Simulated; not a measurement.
## In2O3 (R-3c):Li_i (void), thermodynamic levels from a 80-atom cell

Wanted: the transition levels of a interstitial in In2O3 (R-3c), from a cell of 80 host atoms with 1 Li put in.

Program: an electronic-structure code. Level of theory: place-levels on r2SCAN runs: charge-transition levels and formation energies with image-charge correction and potential alignment at the atomic sites; PAW set soft_1. Results are calculated unless marked as measured.

**Measured values to reproduce.**

“Fabrication and performance enhancement of an In2O3/BiVO4 heterojunction for N-butanol gas sensing applications” (2024, pmc:11650617) reports for In2O3, rhombohedral (corundum-type), from the matched diffraction card and hexagonal indexing, by UV-visible absorption, Tauc-type extrapolation (hydrothermally grown microspheres, annealed at 400 C): band gap (optical gap from linear extrapolation of the absorption edge) 3.08 eV [Tauc-type extrapolation of powder absorption edge; transition type (direct or indirect) …].

## Step 1: Set-up

The cell holds 81 atoms: 32 In, 48 O and 1 Li. Its edges and angles: a = 11.607 Å, b = 11.607 Å, c = 11.607 Å, α = 56.7°, β = 56.7°, γ = 56.7°. It derives from In2O3 (space group R-3c). Nearest the centre at fractional (0.267, 0.221, 0.262): Li81 at 0.00 Å, O8 at 2.10 Å, O7 at 2.10 Å, In1 at 2.10 Å, In3 at 2.10 Å, O6 at 2.31 Å, O10 at 2.31 Å, O9 at 2.50 Å.

Screening for the image-charge correction: ε∞ = (5.22, 5.22, 4.98), ε0 = (12.14, 12.14, 15.15), computed on the host (DFPT, PBEsol, on the r2SCAN cell), and a cell off the functional's own equilibrium shifts the ionic part.

The cell's shortest repeat is 11.0 Å.

## Step 2: The runs of each charge state

Levels follow from differences of total energies between charge states, each relaxed by itself.

Each atom starts 0.05 Å or so off its site in a random direction. Forces are taken at one point at (¼, ¼, ¼). The cell holds 1 electron fewer than the neutral one, with a uniform background that keeps it neutral on the whole.

The sampling was tested on the host first: at the k-points planned (1x1x1 shifted 0.25 0.25 0.25) its energy lies 0.006 eV an atom from the dense-mesh value, under the bound of 0.02 eV set for this test; that bounds the host's error, not the defect's.

One state's input; the others differ in charge, spin, start and seed, and in occupations where the table says so.

Contents of qp1.relax/input.yaml:

```yaml
crystal:
  lattice:
    - [5.50869548, 3.18044685, 9.70899349]
    - [-5.50869548, 3.18044685, 9.70899349]
    - [0.0, -6.36089361, 9.70899352]
  atoms:
    - { symbol: In, position: [0.32146711, 0.32146711, 0.32146711] }
    - { symbol: In, position: [0.42853289, 0.42853289, 0.42853289] }
    - { symbol: In, position: [0.17853289, 0.17853289, 0.17853289] }
[... 1 atom line left out ...]
    - { symbol: O, position: [0.02329444, 0.375, 0.22670556] }
    - { symbol: O, position: [0.375, 0.22670556, 0.02329444] }
    - { symbol: O, position: [0.22670556, 0.02329444, 0.375] }
    - { symbol: O, position: [0.47670556, 0.125, 0.27329444] }
    - { symbol: O, position: [0.27329444, 0.47670556, 0.125] }
    - { symbol: O, position: [0.125, 0.27329444, 0.47670556] }
[... 1 atom line left out ...]
    - { symbol: In, position: [0.42853289, 0.42853289, 0.92853289] }
[... 1 atom line left out ...]
    - { symbol: In, position: [0.07146711, 0.07146711, 0.57146711] }
[... 7 atom lines left out ...]
    - { symbol: In, position: [0.42853289, 0.92853289, 0.42853289] }
[... 1 atom line left out ...]
    - { symbol: In, position: [0.07146711, 0.57146711, 0.07146711] }
[... 4 atom lines left out ...]
    - { symbol: O, position: [0.27329444, 0.97670556, 0.125] }
[... 9 atom lines left out ...]
    - { symbol: O, position: [0.27329444, 0.97670556, 0.625] }
[... 2 atom lines left out ...]
    - { symbol: In, position: [0.92853289, 0.42853289, 0.42853289] }
[... 1 atom line left out ...]
    - { symbol: In, position: [0.57146711, 0.07146711, 0.07146711] }
[... 11 atom lines left out ...]
    - { symbol: O, position: [0.875, 0.22670556, 0.52329444] }
[... 3 atom lines left out ...]
    - { symbol: O, position: [0.625, 0.27329444, 0.97670556] }
[... 4 atom lines left out ...]
    - { symbol: O, position: [0.52329444, 0.875, 0.22670556] }
[... 15 atom lines left out ...]
    - { symbol: Li, position: [0.266581, 0.22134, 0.262079] }
  host:
    repeats: [2, 2, 2]
    atoms:
      - { symbol: In, position: [0.64293421, 0.64293421, 0.64293421] }
      - { symbol: In, position: [0.85706579, 0.85706579, 0.85706579] }
      # ... 8 more atoms of the perfect host
total_charge: 1
basis:
  ecutwfc: 500
  xc_grid: 2
hamiltonian:
  xc: r2scan
  pseudopotentials: { kind: paw, paw: { folder: soft_1 } }
kpoints:
  mp_grid: { grid: [1, 1, 1], shift: [0.25, 0.25, 0.25] }
scf:
  occupations: { method: fixed }
  max_iter: 80
output:
  forces: true
  charged_corrections:
    epsilon: [5.22, 5.22, 4.98]
    static_epsilon: [12.14, 12.14, 15.15]
    defect_position: [0.266581, 0.22134, 0.262079]
relax:
  f_tol: 0.02
  max_steps: 80
  random_displacement: { amplitude: 0.05, seed: 7770 }
checkpoint:
  write: "../qp1.relax.run"
  compress: false
  write_wavefunctions: true
  write_every: 100000
```

The run is started by

```bash
$ dft run input.yaml --threads 4 --pin off --max-ram 15073MiB --backend cpu --events-out ev --progress --plain --runs-dir out
```

The relaxed structure is kept and the sampling changed to a 2×2×2 shifted mesh.

The run of this state that the levels use, under r2SCAN:

Contents of qp1.point/input.yaml:

```yaml
crystal:
  checkpoint: "../qp1.relax.run"
  host: checkpoint
total_charge: 1
basis:
  ecutwfc: 500
  xc_grid: 2
hamiltonian:
  xc: r2scan
  pseudopotentials: { kind: paw, paw: { folder: soft_1 } }
kpoints:
  mp_grid: { grid: [2, 2, 2], shift: [0.5, 0.5, 0.5] }
scf:
  occupations: { method: fermi_dirac, width: 0.01 }
  max_iter: 80
output:
  forces: true
  eigenvalues: true
  charged_corrections:
    epsilon: [5.22, 5.22, 4.98]
    static_epsilon: [12.14, 12.14, 15.15]
    defect_position: [0.266581, 0.22134, 0.262079]
  eigenstates: { localisation: true }
  populations: true
  band_densities: [{ bands: [v1, v1] }, { bands: [c1, c1] }]
  write_density: true
  write_potential: true
  volumetric_format: npy
checkpoint:
  read: "../qp1.relax.run"
  write: "../qp1.point.run"
  compress: false
  write_wavefunctions: false
  write_every: 100000
```

Relaxations under r2SCAN at one point at (¼, ¼, ¼); times on 4 threads of Arm Neoverse V1, shared host:

```csv
charge,moment (μB),occupations,outcome,steps,largest displacement against the far atoms (Å),time
0,1,fixed,converged,6,0.32,11 min
+1,0,fixed,converged,9,0.31,6.4 min
```

Single points under r2SCAN at a 2×2×2 shifted mesh; times on 4 threads of Arm Neoverse V1, shared host:

```csv
charge,moment (μB),occupations,outcome,time
0,1,fermi-dirac,converged,9.6 min
+1,0,fermi-dirac,converged,4.3 min
```

Distances (Å) from Li81 to the nearest atoms after relaxation with r2SCAN:

```csv
charge,moment (μB),1.,2.,3.,4.,5.,6.
0,1,O 2.16,O 2.17,O 2.17,O 2.17,O 2.18,O 2.18
+1,0,O 2.16,O 2.16,O 2.17,O 2.18,O 2.19,O 2.19
```

## Step 3: Placing the levels, r2SCAN

A charged cell interacts with its images and the background, and its potential has another zero than the host's. place-levels removes the first by a point-charge model, screened by the static dielectric constant since the ions have relaxed around the charge, and the second by comparing potentials at atoms far from the defect.

The host is a run of the defect-free crystal in the same cutoffs, grids and k-points, so that basis and sampling errors cancel in part in the differences. The host is run in a cell of 10 atoms on a matching mesh. Its band edges are searched through the zone by a band path, so the gap is smaller than, or equal to, that on the mesh. Chemical potentials are energies per atom of Li (bcc), run with the same functional and cutoff.

Contents of levels.point.yaml:

```yaml
host:
  run: host.point.run
states: [q0_M1.point.run, qp1.point.run]
geometry_from:
  q0_M1.point.run: q0_M1.relax.run
  qp1.point.run: qp1.relax.run
  host.point.run: host.relax.run
chemical_potentials:
  Li:
    energy: -205.132397
    dataset: <sha256 of the dataset>
epsilon: [5.22, 5.22, 4.98]
static_epsilon: [12.14, 12.14, 15.15]
vertical:
  - { from: qp1.point.run, to: qp1.point_neutral.run }
```

The run is started by

```bash
$ dft place-levels levels.point.yaml -- --threads 4 --pin off --max-ram 15073MiB
```

Numbers of over 12 decimals in the logs are rounded to 6 here.

The log of the run:

```text
[... repeated set-up lines and file paths are left out, and long positions are rounded to six places ...]
(+1/0) 1.815 eV above the valence edge (+2.847 eV without the band-filling correction), in the conduction band
formation energy of charge +1: -3.219 eV with the Fermi level at the valence edge
formation energy of charge 0: -1.404 eV with the Fermi level at the valence edge
vertical +1 to 0: no energy, since no alignment is typed
  the change from vertical[0].from (qp1.point.run) to vertical[0].to (qp1.point_neutral.run): by its potential at epsilon [5.22, 5.22, 4.98] it is spread over the cell along a vector, with an rms radius of about 7.6 Å (4.4 4.4 4.4 Å across the planes of the [...]
  edges by r2scan, gap 1.801 eV; the host is sampled to repeats of 22.03 Å
  the defect's cells are sampled to repeats of 22.03 Å, like sampling
  charge +1: -207110.3448 eV with its correction of +0.197 eV, at epsilon [12.14, 12.14, 15.15], aligned at sites: +0.0386 eV, mean over 26 atomic sites at or beyond 5.51 Å from the defect at [0.2666, 0.2213, 0.2621], with +0.000000 for the charge's moments [...]
  charge 0: +0.000 eV for its dipole among its images, +0.000 omitted
  of states[1] (qp1.point.run): it parts from the run at its places by a charge that spreads by about 4.4 Å along one vector (1.6 Å or more is wide), by its potential at epsilon [5.22, 5.22, 4.98], taken for that of held ions (one typed too small widens it), [...]
  of states[0] (q0_M1.point.run): a band-filling correction moves a carrier to the host's band edge, which changes its energy by -1.031 eV; [...]
  of vertical[0].from (qp1.point.run): it parts from the run at its places by a charge that spreads by about 4.4 Å along one vector (1.6 Å or more is wide), by its potential at epsilon [5.22, 5.22, 4.98], taken for that of held ions (one typed too small [...]
  of vertical[0].to (qp1.point_neutral.run): its moments are held at its close (magnetization.spin_locking), by a field of 0.487 eV a Bohr magneton, and its energy and levels are of the state that this holds: a run that lets them go can end lower; [...]
```

Elapsed: 0.26 s, on 4 threads of Arm Neoverse V1, shared host.

Levels between the charges placed, in eV above the valence top:

```csv
,gap (eV),(+1/0)
r2SCAN,1.80,1.82
```

Corrections by state:

```csv
charge,moment (μB),image terms and alignment (eV),band filling (eV),ε used,"over the lowest of its charge, as the program ranks them, band filling apart (eV)"
+1,0.0,0.197,-,"principal values (12.14, 12.14, 15.15)",0.000
0,1.0,0.000,-1.031,-,0.000
```

The charged structures listed were also run neutral, and place-levels reads from each pair, by the potential or the spins, how wide the charge is by which they differ; that can be the carrier of either run.

```csv
charge,rms radius (Å),spread where it is widest against the cell (Å),wide from (Å),reading
+1,7.6,4.38,1.57,wide
```

The neutral runs of these pairs need not share the spin of the lowest neutral state, and very wide values only mean spread over the cell.

From the program's caveats on the states, each cut to its opening words:

- charge +1: it parts from the run at its places by a charge that spreads by about 4.4 Å along one vector (1.6 Å or more is wide), by its potential at epsilon [5.22, 5.22, [...]
- charge 0 (1 μB): a band-filling correction moves a carrier to the host's band edge, which changes its energy by -1.031 eV
- charge 0 (1 μB): its moments are held at its close (magnetization.spin_locking), by a field of 0.487 eV a Bohr magneton, and its energy and levels are of the state that this [...]
- charge 0 (1 μB): flagged: stability check not made

The host's formation energy from the elements is -1.822 eV per atom; it sets how far the chemical potentials can move.

Formation energies (eV), In-rich (Δμ(In) = 0.00 eV, Δμ(O) = -3.04 eV, Δμ(Li) = 0.00 eV):

```csv
charge,Fermi level at the valence top,at the conduction bottom
+1,-3.22,-1.42
0,-1.40,-1.40
```

Formation energies (eV), O-rich (Δμ(O) = 0.00 eV, Δμ(In) = -4.56 eV, Δμ(Li) = 0.00 eV):

```csv
charge,Fermi level at the valence top,at the conduction bottom
+1,-3.22,-1.42
0,-1.40,-1.40
```

## Step 4: The same at the relaxations' own k-points

The relaxations' own energies give the levels at their sampling, for comparison.

Contents of levels.relax_mesh.yaml:

```yaml
host:
  run: host.relax.run
states: [q0_M1.relax.run, qp1.relax.run]
chemical_potentials:
  Li:
    energy: -205.132397
    dataset: <sha256 of the dataset>
```

The run is started by

```bash
$ dft place-levels levels.relax_mesh.yaml -- --threads 4 --pin off --max-ram 15073MiB
```

The log of the run:

```text
[...]
formation energy of charge +1: -3.220 eV with the Fermi level at the valence edge
formation energy of charge 0: -1.407 eV with the Fermi level at the valence edge
  edges by r2scan, gap 1.795 eV; the host is sampled to repeats of 11.02 Å
[... the lines on each state left out ...]
```

Run time: 0.1 s. Hardware: 4 threads.

Levels between neighbouring charges, in eV above the valence top:

```csv
,gap (eV),(+1/0)
"one point at (¼, ¼, ¼)",1.80,1.81
a 2×2×2 shifted mesh,1.80,1.82
```

Going from one point at (¼, ¼, ¼) to a 2×2×2 shifted mesh moves formation energies against the elements by up to 0.00 eV; band-filling terms, which differ between samplings, are in these energies.

## Step 5: Summary of results

```yaml
gap_of_the_host: 1.80 eV (r2SCAN)
level_plus_1_over_0: 1.82 eV above the valence top, past the conduction bottom (2.85 eV above the valence top without the band-filling term)
lowest_of_the_charges_placed_just_above_the_valence_top_0p02_ev: +1
lowest_of_the_charges_placed_just_below_the_conduction_bottom_0p02_ev: +1
lowest_formation_energy_at_mid_gap_of_the_charges_run_in_rich: -2.32 eV
lowest_formation_energy_at_mid_gap_of_the_charges_run_o_rich: -2.32 eV
```

What this shows: Of the charges placed (0 and +1), +1 is the lowest from 0.02 eV above the valence top to 0.02 eV below the conduction bottom, a gap of 1.80 eV. Charges above +1 and below 0 were not placed, so these runs say nothing of levels that involve them. States placed: +1 at 0 μB; 0 at 1 μB. Other spin states or structures, where not listed, weren't placed. The program finds carriers beyond a band edge of the host and adds a band-filling term at charge 0 (-1.03 eV); steps to such a charge show no bound level, and a defect level inside a band would be read the same way. Li is taken at its element; compounds, which aren't counted here, bound the chemical potentials and would shift these formation energies. The lowest formation energy (In-rich and O-rich) is negative across the gap, so the defect would form by itself: these chemical potentials lie beyond what competing compounds allow, or the host is unstable against it. Going from one point at (¼, ¼, ¼) to a 2×2×2 shifted mesh moves formation energies against the elements by up to 0.00 eV; band-filling terms, which differ between samplings, are in these energies. What this leaves open: r2SCAN makes the gap too small and tends to spread out bound carriers; where a gas molecule sets a chemical potential or the host's formation energy, its binding is uncorrected; spin–orbit coupling, which can matter with heavy atoms, is left out.

Comparison with the measured values:

| quantity | measured | r2SCAN |
| --- | --- | --- |
| band gap (least gap of the host; the measured gap is an optical one, which needn't be the least gap) (eV) | 3.08 | 1.80 (-1.28 eV) |

Measured values from pmc:11650617 (2024).

Verdict: The band gap is off by -1.28 eV. Local and semilocal functionals usually give gaps below the measured ones. An optical gap can lie under the band gap by the exciton's binding. Spin-orbit coupling, left out here, can change the gap with such heavy elements. Zero-point and thermal motion shift the measured gap.

[Logs are printed without paths, hosts, clocks, repeated set-up lines and the standing remarks that a program may print on its own settings, such as how far it seeks lower states.]

[Hosts, paths, dates, database ids (printed as entryN), source tags and the programs' standing remarks are cut or masked in the printed files.]

[Where a table of states has a column of steps, it counts the stored structures, which are thinned; the runs took as many ionic steps or more.]

[A defect's name tells the site on which it was built; relaxed atoms can leave that site.]

[For some hosts the program warned that the k-mesh of the response run may be too coarse for force constants and the static dielectric constant; such warnings are not shown here.]
